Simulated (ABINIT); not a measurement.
# AlAs (F-43m): G0W0 with ABINIT, start to end, part 2 of 3

Wanted: ground state, empty states, screening and self-energy for AlAs (F-43m).

ABINIT 10.8.3; LDA and many-body steps on it, plane waves. Known limits of the many-body steps: not at the basis limit; exchange with frozen shells missing; no spin-orbit coupling; coarse k mesh.

So far. Step 2 (Ground state): The gap is indirect, with the least direct gap 0.48 eV higher.

### Step 3. Bands along the symmetry lines

Level of this step: DFT, LDA, plane waves, norm-conserving pseudopotentials (ABINIT).

The cheap functional maps the bands first; the places of the edges decide which points the dearer methods must see.

run.abi

```
acell 3*1.0 Angstrom
rprim 
  0.000000000000 2.830400000000 2.830400000000
  2.830400000000 0.000000000000 2.830400000000
  2.830400000000 2.830400000000 -0.000000000000
ntypat 2
znucl 13 33
natom 2
typat 1 2
xred 
  0.000000000000 0.000000000000 0.000000000000
  0.250000000000 0.250000000000 0.250000000000
pp_dirpath "pseudos"
pseudos "Al.upf, As.upf"
ecut 34
iscf -2
irdden 1
kptopt 0
nkpt 50
kpt 
  0.00000000 0.00000000 0.00000000
  -0.06250000 -0.06250000 0.00000000
  -0.12500000 -0.12500000 0.00000000
  -0.18750000 -0.18750000 0.00000000
  -0.25000000 -0.25000000 0.00000000
  -0.31250000 -0.31250000 0.00000000
  -0.37500000 -0.37500000 0.00000000
  -0.43750000 -0.43750000 0.00000000
  -0.50000000 -0.50000000 0.00000000
  -0.48437500 -0.48437500 0.03125000
  -0.46875000 -0.46875000 0.06250000
  -0.45312500 -0.45312500 0.09375000
  -0.43750000 -0.43750000 0.12500000
  -0.42187500 -0.42187500 0.15625000
  -0.40625000 -0.40625000 0.18750000
  -0.39062500 -0.39062500 0.21875000
  -0.37500000 -0.37500000 0.25000000
  -0.37500000 0.00000000 0.37500000
  -0.32812500 0.00000000 0.32812500
  -0.28125000 0.00000000 0.28125000
  -0.23437500 0.00000000 0.23437500
  -0.18750000 0.00000000 0.18750000
  -0.14062500 0.00000000 0.14062500
  -0.09375000 0.00000000 0.09375000
  -0.04687500 0.00000000 0.04687500
  0.00000000 0.00000000 0.00000000
  0.00000000 0.00000000 0.06250000
  0.00000000 0.00000000 0.12500000
  0.00000000 0.00000000 0.18750000
  0.00000000 0.00000000 0.25000000
  0.00000000 0.00000000 0.31250000
  0.00000000 0.00000000 0.37500000
  0.00000000 0.00000000 0.43750000
  -0.00000000 -0.00000000 0.50000000
  -0.06250000 -0.03125000 0.46875000
  -0.12500000 -0.06250000 0.43750000
  -0.18750000 -0.09375000 0.40625000
  -0.25000000 -0.12500000 0.37500000
  -0.31250000 -0.15625000 0.34375000
  -0.37500000 -0.18750000 0.31250000
  -0.43750000 -0.21875000 0.28125000
  -0.50000000 -0.25000000 0.25000000
  -0.50000000 -0.28125000 0.21875000
  -0.50000000 -0.31250000 0.18750000
  -0.50000000 -0.34375000 0.15625000
  -0.50000000 -0.37500000 0.12500000
  -0.50000000 -0.40625000 0.09375000
  -0.50000000 -0.43750000 0.06250000
  -0.50000000 -0.46875000 0.03125000
  -0.50000000 -0.50000000 0.00000000
istwfk *1
nband 16
nbdbuf 2
tolwfr 1e-08
nstep 40
prtwf 0
prtvol 0
indata_prefix "in"
outdata_prefix "out"
tmpdata_prefix "tmp"
```

Launch:

```console
$ OMP_NUM_THREADS=1 mpirun -n 4 abinit run.abi > log
```

Numbers of over 12 decimals in the logs are rounded to 6 here.

The program printed:

```text
.Version 10.8.3 of ABINIT. v10.8.2 released Aug 2026.

 Symmetries : space group F-4 3 m (#216); Bravais cF (face-center cubic)
[... echo of the input left out ...]
== DATASET  1 ==================================================================
-   mpi_nproc: 4, omp_nthreads: 1 (-1 if OMP is not activated)

--- !DatasetInfo
iteration_state: {dtset: 1, }
dimensions: {natom: 2, nkpt: 50, mband: 16, nsppol: 1, nspinor: 1, nspden: 1, mpw: 2922, }
cutoff_energies: {ecut:  34.0, pawecutdg:  -1.0, }
electrons: {nelect:   1.80000000E+01, charge:   0.00000000E+00, occopt:   1.00000000E+00, tsmear:   1.00000000E-02, }

 Real(R)+Recip(G) space primitive vectors, cartesian coordinates (Bohr,Bohr^-1):
 R(1)=  0.0000000  5.3486808  5.3486808  G(1)= -0.0934810  0.0934810  0.0934810
 R(2)=  5.3486808  0.0000000  5.3486808  G(2)=  0.0934810 -0.0934810  0.0934810
 R(3)=  5.3486808  5.3486808  0.0000000  G(3)=  0.0934810  0.0934810 -0.0934810
 Unit cell volume ucvol=  3.0603426E+02 bohr^3
 Angles (23,13,12)=  6.00000000E+01  6.00000000E+01  6.00000000E+01 degrees

 getcut: wavevector=  0.0000  0.0000  0.0000  ngfft=  40  40  40
         ecut(hartree)=     34.000   => boxcut(ratio)=   2.01462

--- Pseudopotential description ------------------------------------------------
- Al Generated using ONCVPSP code by D. R. Hamann
- 13.00000   3.00000  180309                  znucl, zion, pspdat
12 -1012 2 -1 1854                            pspcod,pspxc,lmax,lloc,mmax
     nproj     2     2     2
  pspatm : epsatm=    0.57439143
         --- l  ekb(1:nproj) -->
             0    5.725870    0.726131
             1    6.190420    0.914022
             2   -4.229503   -0.925599
 pspatm: atomic psp has been read  and splines computed

- As Generated using ONCVPSP code by D. R. Hamann
- 33.00000  15.00000  180309                  znucl, zion, pspdat
12 -1012 2 -1 1326                            pspcod,pspxc,lmax,lloc,mmax
     nproj     2     2     2
  pspatm : epsatm=   28.05037194
         --- l  ekb(1:nproj) -->
[...]
pspatm: atomic psp has been read  and splines computed

--------------------------------------------------------------------------------

================================================================================
 prteigrs : about to open file out_EIG
 Non-SCF case, kpt    1 (  0.00000  0.00000  0.00000), residuals and eigenvalues=
  3.22E-09  6.04E-09  8.55E-09  3.09E-09  7.31E-09  4.17E-09  3.65E-09  5.68E-09
  8.54E-09  5.61E-09  1.56E-09  4.35E-09  8.80E-09  4.19E-09  6.04E-09  8.06E-08
 -1.1354E+00 -1.1354E+00 -1.1354E+00 -1.1350E+00 -1.1350E+00 -3.0167E-01
  1.3630E-01  1.3630E-01  1.3630E-01  2.0372E-01  2.9299E-01  2.9299E-01
  2.9299E-01  4.5370E-01  4.7043E-01  4.7043E-01
 Non-SCF case, kpt    2 ( -0.06250 -0.06250  0.00000), residuals and eigenvalues=
  5.43E-09  1.70E-09  2.46E-09  3.48E-09  9.03E-09  8.42E-09  5.98E-09  2.49E-09
[...]
-1.1353E+00 -1.1352E+00 -1.1352E+00 -1.1349E+00 -1.1348E+00 -2.9978E-01
[...]
3.0116E-01  4.4600E-01  4.6555E-01  4.7299E-01
 Non-SCF case, kpt    3 ( -0.12500 -0.12500  0.00000), residuals and eigenvalues=
[...]
3.2256E-01  4.0723E-01  4.8063E-01  4.9496E-01
[...]
Non-SCF case, kpt   49 ( -0.50000 -0.46875  0.03125), residuals and eigenvalues=
[...]
Non-SCF case, kpt   50 ( -0.50000 -0.50000  0.00000), residuals and eigenvalues=
[...]
-1.1355E+00 -1.1355E+00 -1.1354E+00 -1.1350E+00 -1.1349E+00 -2.3025E-01
 -6.3729E-02  5.6456E-02  5.6456E-02  1.8594E-01  2.1763E-01  5.1103E-01
[...]
--- !ResultsGS
iteration_state: {dtset: 1, }
comment   : Summary of ground state results
lattice_vectors:
- [  0.0000000,   5.3486808,   5.3486808, ]
- [  5.3486808,   0.0000000,   5.3486808, ]
- [  5.3486808,   5.3486808,  -0.0000000, ]
lattice_lengths: [   7.56418,    7.56418,    7.56418, ]
lattice_angles: [ 60.000,  60.000,  60.000, ] # degrees, (23, 13, 12)
lattice_volume:   3.0603426E+02
convergence: {deltae:  0.000E+00, res2:  0.000E+00, residm:  9.986E-09, diffor:  0.000E+00, }
etotal    :  -1.08364152E+02
entropy   :   0.00000000E+00
fermie    :   1.36295806E-01
cartesian_stress_tensor: null
pressure_GPa: null
xred      :
- [  0.0000E+00,   0.0000E+00,   0.0000E+00, Al]
- [  2.5000E-01,   2.5000E-01,   2.5000E-01, As]
cartesian_forces: null
force_length_stats: {min: null, max: null, mean: null, }

 Integrated electronic density in atomic spheres:
 ------------------------------------------------
 Atom  Sphere_radius  Integrated_density
[...]
================================================================================

 ----iterations are completed or convergence reached----

 Mean square residual over all n,k,spin=   52.727E-10; max=  99.863E-10
 reduced coordinates (array xred) for    2 atoms
       0.000000000000      0.000000000000      0.000000000000
       0.250000000000      0.250000000000      0.250000000000

 cartesian coordinates (angstrom) at end:
    1      0.000000     0.000000     0.000000
    2      1.415200     1.415200     1.415200
 length scales=  1.889726125908  1.889726125908  1.889726125908 bohr
              =  1.000000000000  1.000000000000  1.000000000000 angstroms
 prteigrs : about to open file out_EIG
 Eigenvalues (hartree) for nkpt=  50  k points:
 kpt#   1, nband= 16, wtk=  1.00000, kpt=  0.0000  0.0000  0.0000 (reduced coord)
[...]
kpt#   2, nband= 16, wtk=  1.00000, kpt= -0.0625 -0.0625  0.0000 (reduced coord)
[...]
kpt#   3, nband= 16, wtk=  1.00000, kpt= -0.1250 -0.1250  0.0000 (reduced coord)
[...]
kpt#  49, nband= 16, wtk=  1.00000, kpt= -0.5000 -0.4687  0.0313 (reduced coord)
[...]
kpt#  50, nband= 16, wtk=  1.00000, kpt= -0.5000 -0.5000  0.0000 (reduced coord)
  -1.13550   -1.13550   -1.13537   -1.13503   -1.13487   -0.23025   -0.06373    0.05646
   0.05646    0.18594    0.21763    0.51103    0.51103    0.56045    0.60131    0.60369

== END DATASET(S) ==============================================================
================================================================================

 -outvars: echo values of variables after computation  --------
            nband          16
             nkpt          50
          spgroup         216
 [... the other variables as echoed above ...]

 Calculation completed.
```

Elapsed: 19 s, on 4 MPI ranks of Arm Neoverse N1, shared host; peak memory 0.28 GiB; 77 s of CPU time.

Numbers from this step:

| Item | Value |
| --- | --- |
| gap | 1.351 eV |
| k of the valence top | 0, 0, 0 |
| k of the conduction bottom | -0.5, -0.5, 0 |
| least direct gap | 1.835 eV |

The gap is 1.351 eV, as in the run before at this level.

The electronic bands at the labelled points (eV, zero at the top of the highest filled band):

```
    point  band 6  band 7  band 8  band 9  band 10  band 11  band 12  band 13
        Γ  -11.92    0.00    0.00    0.00     1.83     4.26     4.26     4.26
  halfway  -11.15   -3.25   -1.34   -1.34     2.51     3.68     6.79     6.79
        X   -9.97   -5.44   -2.17   -2.17     1.35     2.21    10.20    10.20
  halfway   -9.97   -5.36   -2.72   -2.08     1.71     2.95     9.44     9.45
        U  -10.00   -5.19   -3.43   -1.80     2.16     4.90     8.12     8.20
jump to K  -10.00   -5.19   -3.43   -1.80     2.16     4.90     8.12     8.20
  halfway  -11.08   -3.72   -2.01   -0.46     3.61     4.88     5.15     5.83
        Γ  -11.92    0.00    0.00    0.00     1.83     4.26     4.26     4.26
  halfway  -11.35   -3.42   -0.48   -0.48     2.49     4.89     4.89     6.32
        L  -10.51   -5.59   -0.82   -0.82     2.01     4.66     4.66     7.60
  halfway  -10.26   -5.28   -2.71   -1.54     3.59     4.17     6.63     7.57
        W   -9.94   -5.10   -3.19   -2.84     4.26     5.57     5.62     6.00
  halfway   -9.96   -5.29   -2.70   -2.55     2.42     3.33     8.04     8.77
        X   -9.97   -5.44   -2.17   -2.17     1.35     2.21    10.20    10.20
```

The electronic bands as a text plot (rows in eV, shown from -8.0 to 6.8 only):

```
    6.5 |    +++           +++              +         ++++ ++
    5.9 |    +              +++++++                  +   +++
    5.3 |  ++                 +++  ++      +        +    +++
    4.6 | +              ++     ++++++  ++++++++++++   ++   +
    4.0 |++  +                     ++++++           ++++++++
    3.4 |  ++ ++        +     +++++                  ++     ++
    2.8 |    ++++++    +   +++     ++    +++        +         ++
    2.2 | +     ++ ++++  ++          +  +   ++++++++         ++ +
    1.6 |+        +++++++             ++                       ++
    0.9 |
    0.3 |
   -0.3 |****                   *************
   -0.9 |    *              ****   ***       ********
   -1.5 |  ** ****        **     ****    **         ***
   -2.1 |    *    ********      *                    * **     ***
   -2.8 |              **     ** **        *          *  ******
   -3.4 |     **         *****              *          *****
   -4.0 |       **              *            **
   -4.6 |         *         ****
   -5.2 |          *********                   **   *************
   -5.8 |                                        ***
   -6.5 |
   -7.1 |
   -7.7 |
         Γ           X  U|K            Γ         L        W     X
```

### Step 4. Empty states on the mesh, 4×4×4 mesh, 31 bands

The sums over transitions need many empty states on a uniform mesh; this step solves for them.

run.abi

```
acell 3*1.0 Angstrom
rprim 
  0.000000000000 2.830400000000 2.830400000000
  2.830400000000 0.000000000000 2.830400000000
  2.830400000000 2.830400000000 -0.000000000000
ntypat 2
znucl 13 33
natom 2
typat 1 2
xred 
  0.000000000000 0.000000000000 0.000000000000
  0.250000000000 0.250000000000 0.250000000000
pp_dirpath "pseudos"
pseudos "Al.upf, As.upf"
ecut 34
ngkpt 4 4 4
nshiftk 1
shiftk 0 0 0
kptopt 1
chksymbreak 0
iscf -2
irdden 1
istwfk *1
nband 31
nbdbuf 4
tolwfr 1e-09
nstep 60
prtvol 0
indata_prefix "in"
outdata_prefix "out"
tmpdata_prefix "tmp"
```

The program printed:

```text
.Version 10.8.3 of ABINIT. v10.8.2 released Aug 2026.

 Symmetries : space group F-4 3 m (#216); Bravais cF (face-center cubic)
[... echo of the input left out ...]
== DATASET  1 ==================================================================
-   mpi_nproc: 4, omp_nthreads: 1 (-1 if OMP is not activated)

--- !DatasetInfo
iteration_state: {dtset: 1, }
dimensions: {natom: 2, nkpt: 8, mband: 31, nsppol: 1, nspinor: 1, nspden: 1, mpw: 2914, }
cutoff_energies: {ecut:  34.0, pawecutdg:  -1.0, }
electrons: {nelect:   1.80000000E+01, charge:   0.00000000E+00, occopt:   1.00000000E+00, tsmear:   1.00000000E-02, }

 Real(R)+Recip(G) space primitive vectors, cartesian coordinates (Bohr,Bohr^-1):
 R(1)=  0.0000000  5.3486808  5.3486808  G(1)= -0.0934810  0.0934810  0.0934810
 R(2)=  5.3486808  0.0000000  5.3486808  G(2)=  0.0934810 -0.0934810  0.0934810
 R(3)=  5.3486808  5.3486808  0.0000000  G(3)=  0.0934810  0.0934810 -0.0934810
 Unit cell volume ucvol=  3.0603426E+02 bohr^3
 Angles (23,13,12)=  6.00000000E+01  6.00000000E+01  6.00000000E+01 degrees

 getcut: wavevector=  0.0000  0.0000  0.0000  ngfft=  40  40  40
         ecut(hartree)=     34.000   => boxcut(ratio)=   2.01462

--- Pseudopotential description ------------------------------------------------
- Al Generated using ONCVPSP code by D. R. Hamann
- 13.00000   3.00000  180309                  znucl, zion, pspdat
12 -1012 2 -1 1854                            pspcod,pspxc,lmax,lloc,mmax
     nproj     2     2     2
  pspatm : epsatm=    0.57439143
         --- l  ekb(1:nproj) -->
             0    5.725870    0.726131
             1    6.190420    0.914022
             2   -4.229503   -0.925599
 pspatm: atomic psp has been read  and splines computed

- As Generated using ONCVPSP code by D. R. Hamann
- 33.00000  15.00000  180309                  znucl, zion, pspdat
12 -1012 2 -1 1326                            pspcod,pspxc,lmax,lloc,mmax
     nproj     2     2     2
  pspatm : epsatm=   28.05037194
         --- l  ekb(1:nproj) -->
[...]
pspatm: atomic psp has been read  and splines computed

--------------------------------------------------------------------------------

================================================================================
 prteigrs : about to open file out_EIG
 Non-SCF case, kpt    1 (  0.00000  0.00000  0.00000), residuals and eigenvalues=
  2.87E-10  3.47E-10  4.07E-10  4.70E-10  9.49E-10  1.86E-10  1.90E-10  2.99E-10
  5.80E-10  9.38E-10  1.64E-10  4.75E-10  9.48E-10  5.98E-10  2.87E-10  5.37E-10
  1.72E-10  3.92E-10  8.33E-10  4.93E-10  1.55E-10  4.28E-10  5.32E-10  4.91E-10
  6.63E-10  3.58E-10  7.95E-10  5.96E-10  8.85E-10  3.81E-10  4.46E-10
 -1.1354E+00 -1.1354E+00 -1.1354E+00 -1.1350E+00 -1.1350E+00 -3.0167E-01
  1.3630E-01  1.3630E-01  1.3630E-01  2.0372E-01  2.9299E-01  2.9299E-01
  2.9299E-01  4.5370E-01  4.7043E-01  4.7043E-01  5.5365E-01  5.5365E-01
  5.5365E-01  6.7473E-01  1.0027E+00  1.0027E+00  1.0027E+00  1.0785E+00
  1.0785E+00  1.0848E+00  1.0848E+00  1.0848E+00  1.1518E+00  1.1518E+00
  1.1518E+00
 prteigrs : prtvol=0 or 1, do not print more k-points.

--- !ResultsGS
iteration_state: {dtset: 1, }
comment   : Summary of ground state results
lattice_vectors:
- [  0.0000000,   5.3486808,   5.3486808, ]
- [  5.3486808,   0.0000000,   5.3486808, ]
- [  5.3486808,   5.3486808,  -0.0000000, ]
lattice_lengths: [   7.56418,    7.56418,    7.56418, ]
lattice_angles: [ 60.000,  60.000,  60.000, ] # degrees, (23, 13, 12)
lattice_volume:   3.0603426E+02
convergence: {deltae:  0.000E+00, res2:  0.000E+00, residm:  9.821E-10, diffor:  0.000E+00, }
etotal    :  -1.08364152E+02
entropy   :   0.00000000E+00
fermie    :   1.36295806E-01
cartesian_stress_tensor: null
pressure_GPa: null
xred      :
- [  0.0000E+00,   0.0000E+00,   0.0000E+00, Al]
- [  2.5000E-01,   2.5000E-01,   2.5000E-01, As]
cartesian_forces: null
force_length_stats: {min: null, max: null, mean: null, }

 Integrated electronic density in atomic spheres:
 ------------------------------------------------
 Atom  Sphere_radius  Integrated_density
[...]
================================================================================

 ----iterations are completed or convergence reached----

 Mean square residual over all n,k,spin=   50.046E-11; max=  98.208E-11
 reduced coordinates (array xred) for    2 atoms
       0.000000000000      0.000000000000      0.000000000000
       0.250000000000      0.250000000000      0.250000000000

 cartesian coordinates (angstrom) at end:
    1      0.000000     0.000000     0.000000
    2      1.415200     1.415200     1.415200
 length scales=  1.889726125908  1.889726125908  1.889726125908 bohr
              =  1.000000000000  1.000000000000  1.000000000000 angstroms
 prteigrs : about to open file out_EIG
 Eigenvalues (hartree) for nkpt=   8  k points:
 kpt#   1, nband= 31, wtk=  0.01563, kpt=  0.0000  0.0000  0.0000 (reduced coord)
  -1.13540   -1.13540   -1.13540   -1.13497   -1.13497   -0.30167    0.13630    0.13630
   0.13630    0.20372    0.29299    0.29299    0.29299    0.45370    0.47043    0.47043
   0.55365    0.55365    0.55365    0.67473    1.00268    1.00268    1.00268    1.07847
   1.07847    1.08481    1.08481    1.08481    1.15177    1.15177    1.15177
 prteigrs : prtvol=0 or 1, do not print more k-points.

== END DATASET(S) ==============================================================
================================================================================

 -outvars: echo values of variables after computation  --------
            nband          31
             nkpt           8
          spgroup         216
 [... the other variables as echoed above ...]

 Calculation completed.
```

Wall time 8.6 s (4 MPI ranks); peak memory 0.25 GiB; 34 s of CPU time.

This step gave:

```
gap                                                           : 1.351 eV
k of the valence top                                          : 0, 0, 0
k of the conduction bottom                                    : 0.5, 0.5, 0
least direct gap                                              : 1.835 eV
k points computed                                             : 8
lowest point of the top converged band, above the valence top : 21.50 eV
```

On this mesh the gap is 1.351 eV.

(Continued in part 3 of 3.)

[Paths, hosts, dates, memory and timing lines, banners, echoed tables and standing remarks are left out of the program output.]

[Logs are printed without paths, hosts, clocks, repeated set-up lines and the standing remarks that a program may print on its own settings, such as how far it seeks lower states.]

[Runs of the session that timed out or met a known fault of the program may be left out.]

[Hosts, paths, dates, database ids (printed as entryN), source tags and the programs' standing remarks are cut or masked in the printed files.]

[G0W0 gaps are taken among the corrected bands and points alone; a level outside them can change the order at an edge.]

[Where the unnamed code stands beside ABINIT at settings called matched, ABINIT's density can come from a denser mesh and the files from another edition; pairs whose starting gaps differed by over 0.03 eV were left out, so agreement reads better than it is.]
